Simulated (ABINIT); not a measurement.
**How the form of the self-energy moves the gap of PbI2 (P-3m1)**

Wanted: the gap of PbI2 (P-3m1) under several approximations, with cost.

Method: PBE and many-body steps on it, plane waves, in ABINIT 10.8.3.

Report form: the programs' logs are mostly left out.

### 1. Starting point

The structure is trigonal, space group P-3m1 (No. 164). Conventional cell: a = 4.555 Å, b = 4.555 Å, c = 6.977 Å, α = 90.00°, β = 90.00°, γ = 120.00°. Pb has 6 I at 3.21 Å nearest. I has 3 Pb at 3.21 Å nearest. Farther neighbours and most contacts between anions are not listed.

The cell and positions come from the Crystallography Open Database and are kept as given unless a step says otherwise. Spin-orbit coupling is left out unless a step names it.

### 2. Empty states on the mesh, 3×3×2 mesh, 184 bands

This step: ABINIT 10.8.3; DFT, PBE, plane waves, norm-conserving pseudopotentials.

The sums over transitions need many empty states on a uniform mesh; this step solves for them.

Contents of run.abi:

```
acell 3*1.0 Angstrom
rprim 
  4.554999999978 0.000000000005 0.000000000000
  -2.277499999993 3.944745714217 0.000000000000
  0.000000000000 0.000000000000 6.977000000000
ntypat 2
znucl 82 53
natom 3
typat 1 2 2
xred 
  0.000000000000 0.000000000000 0.000000000000
  0.333333333333 0.666666666667 0.265000000000
  0.666666666667 0.333333333333 0.735000000000
pp_dirpath "pseudos"
pseudos "Pb.upf, I.upf"
ecut 34
ngkpt 3 3 2
nshiftk 1
shiftk 0 0 0
kptopt 1
chksymbreak 0
iscf -2
irdden 1
istwfk *1
nband 184
nbdbuf 16
tolwfr 1e-09
nstep 60
prtvol 0
indata_prefix "in"
outdata_prefix "out"
tmpdata_prefix "tmp"
```

Launch:

```sh
> OMP_NUM_THREADS=1 mpirun -n 4 abinit run.abi > log
```

Elapsed: 2.5 min, on 4 MPI ranks of Arm Neoverse V1, shared host; peak memory 0.47 GiB; 9.7 min of CPU time.

This step gave:

| Property | Result |
| --- | --- |
| gap | 2.234 eV |
| k of the valence top | 0, 0, 0.5 |
| k of the conduction bottom | 0, 0, 0.5 |
| least direct gap | 2.234 eV |
| k points computed | 6 |
| lowest point of the top converged band, above the valence top | 52.3068 eV |

On this mesh the gap is 2.234 eV.

The density comes from a self-consistent run that is not shown.

### 3. Screening, 3×3×2 mesh, 168 bands, screening to 122.5 eV

The RPA dielectric matrix is built and inverted for each q.

This step: RPA screening on PBE, plane waves, norm-conserving pseudopotentials.

Edit run.abi of step 2 so:

```diff
@@ -21,10 +21,11 @@
 chksymbreak 0
-iscf -2
-irdden 1
 istwfk *1
-nband 184
-nbdbuf 16
-tolwfr 1e-09
-nstep 60
-prtvol 0
+occopt 1
+irdwfk 1
+optdriver 3
+nband 168
+ecuteps 4.5
+inclvkb 2
+awtr 1
+symchi 1
 indata_prefix "in"
```

The job ended after 2.1 min (4 MPI ranks; peak memory 1.6 GiB; 8 min of CPU time).

Numbers from this step:

```
ε∞ with local fields, on this mesh, along the program's q direction : 6.087
the same without local fields                                       : 7.553
plasma frequency                                                    : 28.14 eV
plane waves in the screening matrix                                 : 391
```

Local fields lower ε∞ by 19 %. On a Γ-centred mesh this coarse the value itself is usually too large, while a short band sum pulls it down.

### 4. G0W0, Godby-Needs plasmon pole

The self-energy is evaluated for the states that the input lists, and the levels follow from it, in one-shot runs by the linearised quasiparticle equation.

This step: G0W0 on PBE, plane waves, norm-conserving pseudopotentials.

Edit run.abi of step 3 so:

```diff
@@ -24,8 +24,17 @@
 irdwfk 1
-optdriver 3
+optdriver 4
 nband 168
+gwcalctyp 0
+ecutsigx 34
+symsigma 1
+nkptgw 2
+kptgw 
+  0.0000000000 0.0000000000 0.5000000000
+  0.0000000000 0.0000000000 0.0000000000
+bdgw 
+  34 39
+  34 39
 ecuteps 4.5
-inclvkb 2
-awtr 1
-symchi 1
+irdscr 1
+ppmodel 1
 indata_prefix "in"
```

It took 30 s on 4 MPI ranks; peak memory 1.2 GiB.

Numbers from this step:

| Property | Result |
| --- | --- |
| G0W0 gap on the points computed | 3.023 eV |
| starting gap on the mesh | 2.234 eV |
| k of the valence top | 0, 0, 0.5 |
| k of the conduction bottom | 0, 0, 0.5 |
| Z at the valence top | 0.805 |
| Z at the conduction bottom | 0.826 |
| least direct G0W0 gap on the computed points | 3.023 eV |

The gap on the mesh goes from 2.23 eV to 3.02 eV, a correction of +0.79 eV.

### 5. G0W0, Hybertsen-Louie plasmon pole

Edit run.abi of step 4 so:

```diff
@@ -38,3 +38,3 @@
 irdscr 1
-ppmodel 1
+ppmodel 2
 indata_prefix "in"
```

The job ended after 30 s (4 MPI ranks; peak memory 1.2 GiB; 1.9 min of CPU time).

Numbers from this step:

| Quantity | Value |
| --- | --- |
| G0W0 gap on the points computed | 3.104 eV |
| starting gap on the mesh | 2.234 eV |
| k of the valence top | 0, 0, 0.5 |
| k of the conduction bottom | 0, 0, 0.5 |
| Z at the valence top | 0.873 |
| Z at the conduction bottom | 0.883 |
| least direct G0W0 gap on the computed points | 3.104 eV |

Against G0W0 in ABINIT (3×3×2 mesh, 168 bands, screening to 122.5 eV, Godby-Needs plasmon pole), the gap moves by +0.081 eV.

### 6. G0W0, von der Linden-Horsch plasmon pole

Edit run.abi of step 5 so:

```diff
@@ -38,3 +38,3 @@
 irdscr 1
-ppmodel 2
+ppmodel 3
 indata_prefix "in"
```

Wall time 19 s (4 MPI ranks); peak memory 1.2 GiB; 70 s of CPU time.

Numbers from this step:

```yaml
g0w0_gap_on_the_points_computed: 3.136 eV
starting_gap_on_the_mesh: 2.234 eV
k_of_the_valence_top: 0, 0, 0.5
k_of_the_conduction_bottom: 0, 0, 0.5
least_direct_g0w0_gap_on_the_computed_points: 3.136 eV
```

Against G0W0 in ABINIT (3×3×2 mesh, 168 bands, screening to 122.5 eV, Godby-Needs plasmon pole), the gap moves by +0.113 eV.

### 7. G0W0, Engel-Farid plasmon pole

Edit run.abi of step 6 so:

```diff
@@ -38,3 +38,3 @@
 irdscr 1
-ppmodel 3
+ppmodel 4
 indata_prefix "in"
```

Wall time 15 s (4 MPI ranks); peak memory 1.2 GiB.

Numbers from this step:

```yaml
g0w0_gap_on_the_points_computed: 3.09 eV
starting_gap_on_the_mesh: 2.234 eV
k_of_the_valence_top: 0, 0, 0.5
k_of_the_conduction_bottom: 0, 0, 0.5
least_direct_g0w0_gap_on_the_computed_points: 3.09 eV
```

Against G0W0 in ABINIT (3×3×2 mesh, 168 bands, screening to 122.5 eV, Godby-Needs plasmon pole), the gap moves by +0.067 eV.

### 8. One-shot Hartree-Fock

This step: one-shot Hartree-Fock on PBE, plane waves, norm-conserving pseudopotentials.

Edit run.abi of step 7 so:

```diff
@@ -25,4 +25,4 @@
 optdriver 4
-nband 168
-gwcalctyp 0
+nband 40
+gwcalctyp 5
 ecutsigx 34
@@ -36,5 +36,4 @@
   34 39
-ecuteps 4.5
-irdscr 1
-ppmodel 4
+ixc_sigma 40
+fftgw 31
 indata_prefix "in"
```

Run time: 5.5 s. Hardware: 4 MPI ranks; peak memory 0.25 GiB.

This step gave:

* quasiparticle gap on the points computed: 7.796 eV
* starting gap on the mesh: 2.234 eV
* k of the valence top: 0, 0, 0.5
* k of the conduction bottom: 0, 0, 0.5
* least direct quasiparticle gap on the computed points: 7.796 eV

Against G0W0 in ABINIT (3×3×2 mesh, 168 bands, screening to 122.5 eV, Godby-Needs plasmon pole), the gap moves by +4.773 eV.

### 9. Screening, 3×3×2 mesh, 168 bands, screening to 122.5 eV

This step: RPA screening on PBE, plane waves, norm-conserving pseudopotentials.

Edit run.abi of step 8 so:

```diff
@@ -24,16 +24,11 @@
 irdwfk 1
-optdriver 4
-nband 40
-gwcalctyp 5
-ecutsigx 34
-symsigma 1
-nkptgw 2
-kptgw 
-  0.0000000000 0.0000000000 0.5000000000
-  0.0000000000 0.0000000000 0.0000000000
-bdgw 
-  34 39
-  34 39
-ixc_sigma 40
-fftgw 31
+optdriver 3
+nband 168
+ecuteps 4.5
+inclvkb 2
+awtr 1
+symchi 1
+gwcalctyp 1
+nfreqre 0
+nfreqim 16
 indata_prefix "in"
```

The job ended after 6.1 min (4 MPI ranks; peak memory 1.7 GiB; 24 min of CPU time).

This step gave:

- ε∞ with local fields, on this mesh, along the program's q direction: 6.087
- the same without local fields: 7.553
- plasma frequency: 28.14 eV
- plane waves in the screening matrix: 391

### 10. G0W0, analytic continuation

This step: G0W0 on PBE, plane waves, norm-conserving pseudopotentials.

Edit run.abi of step 9 so:

```diff
@@ -24,11 +24,18 @@
 irdwfk 1
-optdriver 3
+optdriver 4
 nband 168
+gwcalctyp 1
+ecutsigx 34
+symsigma 1
+nkptgw 2
+kptgw 
+  0.0000000000 0.0000000000 0.5000000000
+  0.0000000000 0.0000000000 0.0000000000
+bdgw 
+  34 39
+  34 39
 ecuteps 4.5
-inclvkb 2
-awtr 1
-symchi 1
-gwcalctyp 1
-nfreqre 0
-nfreqim 16
+irdscr 1
+nomegasi 12
+omegasimax 25 eV
 indata_prefix "in"
```

Run time: 25 s. Hardware: 4 MPI ranks; peak memory 1.7 GiB; 95 s of CPU time.

Numbers from this step:

| Property | Result |
| --- | --- |
| G0W0 gap on the points computed | 3.032 eV |
| starting gap on the mesh | 2.234 eV |
| k of the valence top | 0, 0, 0.5 |
| k of the conduction bottom | 0, 0, 0.5 |
| least direct G0W0 gap on the computed points | 3.032 eV |

Against G0W0 in ABINIT (3×3×2 mesh, 168 bands, screening to 122.5 eV, Godby-Needs plasmon pole), the gap moves by +0.009 eV.

### 11. Side by side

Times are wall times on 4 MPI ranks of Arm Neoverse V1, shared host. The host was busy with other work, so they are no guide to cost. A run's time includes the screening step that it read.

```
                                     run   mesh  bands  screening cutoff (eV)  DFT gap (eV)  gap on the mesh (eV)  direct (eV)  ε∞ used     time
          G0W0, Godby-Needs plasmon pole  3×3×2    168                  122.5         2.234                 3.023        3.023     6.09  2.6 min
      G0W0, Hybertsen-Louie plasmon pole  3×3×2    168                  122.5         2.234                 3.104        3.104     6.09  2.6 min
G0W0, von der Linden-Horsch plasmon pole  3×3×2    168                  122.5         2.234                 3.136        3.136     6.09  2.4 min
          G0W0, Engel-Farid plasmon pole  3×3×2    168                  122.5         2.234                 3.090        3.090     6.09  2.3 min
                   one-shot Hartree-Fock  3×3×2      -                      -         2.234                 7.796        7.796        -    5.5 s
             G0W0, analytic continuation  3×3×2    168                  122.5         2.234                 3.032        3.032     6.09  6.5 min
```

### 12. Results

```json
{
 "G0W0, Godby-Needs plasmon pole": "3.023 eV",
 "G0W0, Hybertsen-Louie plasmon pole": "3.104 eV",
 "G0W0, von der Linden-Horsch plasmon pole": "3.136 eV",
 "G0W0, Engel-Farid plasmon pole": "3.090 eV",
 "one-shot Hartree-Fock": "7.796 eV",
 "G0W0, analytic continuation": "3.032 eV",
 "known limits": "not at the basis limit; no spin-orbit coupling; coarse k mesh"
}
```

What this shows: G0W0, Hybertsen-Louie plasmon pole: +0.081 eV against G0W0, Godby-Needs plasmon pole. G0W0, von der Linden-Horsch plasmon pole: +0.113 eV against G0W0, Godby-Needs plasmon pole. G0W0, Engel-Farid plasmon pole: +0.067 eV against G0W0, Godby-Needs plasmon pole. One-shot Hartree-Fock: +4.773 eV against G0W0, Godby-Needs plasmon pole. G0W0, analytic continuation: +0.009 eV against G0W0, Godby-Needs plasmon pole. Bare exchange alone opens the gap to 7.80 eV; against G0W0, correlation takes back 4.77 eV. Bands and cutoff are finite, so the gap is not at the basis limit. The miss can reach some tenths of an eV and take either sign; the mesh is an error of its own. In the G0W0 runs levels were corrected at 2 k points alone, so a gap called «on the mesh» is the least over those, and an edge elsewhere would be missed. The 3×3×2 mesh is coarse for this cell, which bears on the long-range parts of exchange and screening. Where an edge is built on 6p states of lead, bismuth or thallium, scalar-relativistic gaps usually stand too wide, by a few tenths to over one eV. The many-body steps are scalar-relativistic: spin-orbit coupling is not in them.

[Paths, hosts, dates, memory and timing lines, banners, echoed tables and standing remarks are left out of the program output.]

[Logs are printed without paths, hosts, clocks, repeated set-up lines and the standing remarks that a program may print on its own settings, such as how far it seeks lower states.]

[Runs of the session that timed out or met a known fault of the program may be left out.]

[Hosts, paths, dates, database ids (printed as entryN), source tags and the programs' standing remarks are cut or masked in the printed files.]

[G0W0 gaps are taken among the corrected bands and points alone; a level outside them can change the order at an edge.]

[Where the unnamed code stands beside ABINIT at settings called matched, ABINIT's density can come from a denser mesh and the files from another edition; pairs whose starting gaps differed by over 0.03 eV were left out, so agreement reads better than it is.]
